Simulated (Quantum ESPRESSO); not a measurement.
Entries from a set of simulations; values are calculated unless marked as measured.

```json
{"subject": "Si K ELNES/XANES of SiO2 (Quartz, P3_121) from DFT", "lattice_ang": [[4.9158, 0.0, 0.0], [-2.4579, 4.2572, 0.0], [0.0, 0.0, 5.4091]], "atoms": [["Si", 0.4697, 0.4697, 0.0], ["Si", 0.0, 0.5303, 0.6667], ["Si", 0.5303, 0.0, 0.3333], ["O", 0.8538, 0.268, 0.4523], ["O", 0.732, 0.5858, 0.7857], ["O", 0.4142, 0.1462, 0.119], ["O", 0.268, 0.8538, 0.5477], ["O", 0.5858, 0.732, 0.2143], ["O", 0.1462, 0.4142, 0.881]], "method": "X-ray absorption near-edge structure, plane-wave PAW PBE, one-electron final states by a Lanczos continued fraction (and 2 further levels or steps)", "program": "Quantum ESPRESSO 7.5", "settings_of_one_run": "absorber element Si, edge K, core hole FCH, operator dipole, 5×5×4 k-mesh, broadening Lorentzian half width 0.4 eV, core width tabulated 0.48 eV, cutoff 47 Ry, hole distance 4.916 Å", "notes": "The holes are only 4.9 Å apart, so the shape is probably not converged with cell size; no larger cell was run here. The structure is a published determination, not relaxed.", "results": {"absorber_and_edge": "Si K, atom 1 of the ground-state input (counted from 1)", "surroundings": "4 O at 1.61 Å (tetrahedral, site symmetry 2)", "highest_intensity_below_16_ev": "2.9 eV above the zero, height 4.65", "photon_energy_of_the_zero_with_the_added_terms": "1841.7 eV (raw 1856.7 eV; uncertain by a few eV)"}}
```

Wall times in the study that this comes from, which may hold more runs than are used here (PBE, SiO2, 9 atoms), on shared hosts:

| program | run | k-mesh | cutoff | core hole | hardware | runs | wall time |
| --- | --- | --- | --- | --- | --- | --- | --- |
| Quantum ESPRESSO's pw.x | SCF | 6×6×5 | 47 Ry | – | 8 MPI ranks of Arm Neoverse N1 | 1 | 1.7 min |
| Quantum ESPRESSO's xspectra.x | absorption spectrum | 5×5×4 | 47 Ry | – | 8 MPI ranks of Arm Neoverse N1 | 1 | 3 min |
| Quantum ESPRESSO's xspectra.x | a stored spectrum broadened anew | 5×5×4 | 47 Ry | – | 1 thread of Arm Neoverse N1 | 1 | 6.9 s |
| Quantum ESPRESSO's pw.x | SCF | 4×4×4 | 47 Ry | – | 8 MPI ranks of Arm Neoverse N1 | 1 | 36 s |
| Quantum ESPRESSO's ld1.x | pseudopotential | – | – | FCH | 1 thread of Arm Neoverse N1 | 1 | 0.8 s |
| Quantum ESPRESSO's pw.x | SCF | 4×4×4 | 47 Ry | FCH | 8 MPI ranks of Arm Neoverse N1 | 1 | 57 s |
| Quantum ESPRESSO's xspectra.x | absorption spectrum | 5×5×4 | 47 Ry | FCH | 8 MPI ranks of Arm Neoverse N1 | 1 | 2.7 min |
| Quantum ESPRESSO's xspectra.x | a stored spectrum broadened anew | 5×5×4 | 47 Ry | FCH | 1 thread of Arm Neoverse N1 | 2 | 6.7 s each |
| Quantum ESPRESSO's xspectra.x | absorption spectrum (altered settings) | 4×4×3 | 47 Ry | FCH | 8 MPI ranks of Arm Neoverse N1 | 1 | 28 s |
| Quantum ESPRESSO's pw.x | SCF | 4×4×4 | 47 Ry | XCH | 8 MPI ranks of Arm Neoverse N1 | 1 | 51 s |
| Quantum ESPRESSO's xspectra.x | absorption spectrum | 5×5×4 | 47 Ry | XCH | 8 MPI ranks of Arm Neoverse N1 | 1 | 2.6 min |

Each time is that of one step. Some steps read the files of earlier runs, which need not all be listed here.

[Logs are printed without paths, hosts, clocks, repeated set-up lines and the standing remarks that a program may print on its own settings, such as how far it seeks lower states.]

[Hosts, paths, dates, database ids (printed as entryN), source tags and the programs' standing remarks are cut or masked in the printed files.]

[Lists of maxima count a maximum above −3 eV only where it reaches 4 % of the highest in the window and stands out from its surroundings by 2 % of it (1.5 % where it reaches 55 %); shoulders and weaker maxima are passed over, and of the rest the first, up to two pre-edge ones and the few strongest are named.]
